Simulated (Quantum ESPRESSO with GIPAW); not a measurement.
# How 27Al shifts follow the surroundings

All values are calculated: GIPAW with PBEsol, plane-wave PAW files from pslibrary 1.0.0 recipes, without spin-orbit coupling and without the macroscopic shape term, which differs by a few ppm between crystals (Quantum ESPRESSO with GIPAW, a patched development version). 

Some cells are computed entries of the Materials Project and may be hypothetical forms.

One Al site from each crystal (a cation's neighbours lie within 1.2 to 1.3 times its shortest bond, with room for larger anions, an anion's are the cations that count it, and covalent partners count by their radii):

```
  crystal  space group  surroundings  neighbours  mean bond (Å)  σ_iso (ppm)  span (ppm)
  Li3AlH6          R-3          AlH6           6          1.755        604.2         7.9
   RbAlF4       P4/mmm          AlF6           6          1.812        548.8        40.3
Rb2NaAlF6        Fm-3m          AlF6           6          1.842        540.8         0.0
    AlCl3         C2/m         AlCl6           6          2.319        532.4         9.6
    Al2O3         R-3c          AlO6           6          1.913        530.4        11.8
    AlPO4       P3_221          AlO4           4          1.747        507.3         9.6
    Al2O3         Pnnm          AlO4           4          1.782        484.3        67.5
    Al2O3       Cmc2_1          AlO4           4          1.768        478.7        76.1
```

Ranges by kind of site: F6: 540.8 to 548.8 ppm (2 sites); O4: 478.7 to 507.3 ppm (3 sites).

**Question.** Estimate the values for two more sites:

```
crystal  space group  surroundings  neighbours  mean bond (Å)
  Al2O3          R-3          AlO6           6          1.910
Al(OH)3          P-1          AlO6           6          1.920
```

Calculated:

```
crystal  space group  surroundings  neighbours  mean bond (Å)  σ_iso (ppm)  span (ppm)
  Al2O3          R-3          AlO6           6          1.910        534.8         7.2
Al(OH)3          P-1          AlO6           6          1.920        531.9        15.1
```

Al2O3 (R-3) differs by 4.5 ppm from the one listed site of the same kind. Al(OH)3 (P-1) differs by 1.5 ppm from the one listed site of the same kind.

Measured cost of this study's runs, whether or not they are used above (PBEsol), on shared hosts:

| program | run | formula | atoms | k-mesh | cutoff | hardware | runs | wall time |
| --- | --- | --- | --- | --- | --- | --- | --- | --- |
| Quantum ESPRESSO's pw.x | SCF | various | 8 to 20 | 3×3×2 to 5×5×5 | 55 Ry to 75 Ry | 4 MPI ranks of Arm Neoverse V1 | 7 | 21 s to 3.1 min each |
| Quantum ESPRESSO's gipaw.x | NMR shieldings | various | 8 to 20 | 3×3×2 to 5×5×5 | 55 Ry to 75 Ry | 4 MPI ranks of Arm Neoverse V1 | 7 | 3.5 to 18 min each |
| Quantum ESPRESSO's pw.x | SCF | Al2O3; RbAlF4 | 6 to 10 | 4×4×4 to 5×5×3 | 55 Ry | 4 MPI ranks of Arm Neoverse V2 | 2 | 12 to 41 s each |
| Quantum ESPRESSO's gipaw.x | NMR shieldings | Al2O3; RbAlF4 | 6 to 10 | 4×4×4 to 5×5×3 | 55 Ry | 4 MPI ranks of Arm Neoverse V2 | 3 | 76 s to 8.5 min each |
| Quantum ESPRESSO | SCF | Al2O3 | 10 | 4×4×4 | 55 Ry | 4 MPI ranks of Arm Neoverse V2 | 1 | 70 s |

Each time is that of one step. Some steps read the files of earlier runs, which need not all be listed here.

[Logs are printed without paths, hosts, clocks, repeated set-up lines and the standing remarks that a program may print on its own settings, such as how far it seeks lower states.]

[Hosts, paths, dates, database ids (printed as entryN), source tags and the programs' standing remarks are cut or masked in the printed files.]

[This study's Quantum ESPRESSO runs used a patched development version (8.0dev).]
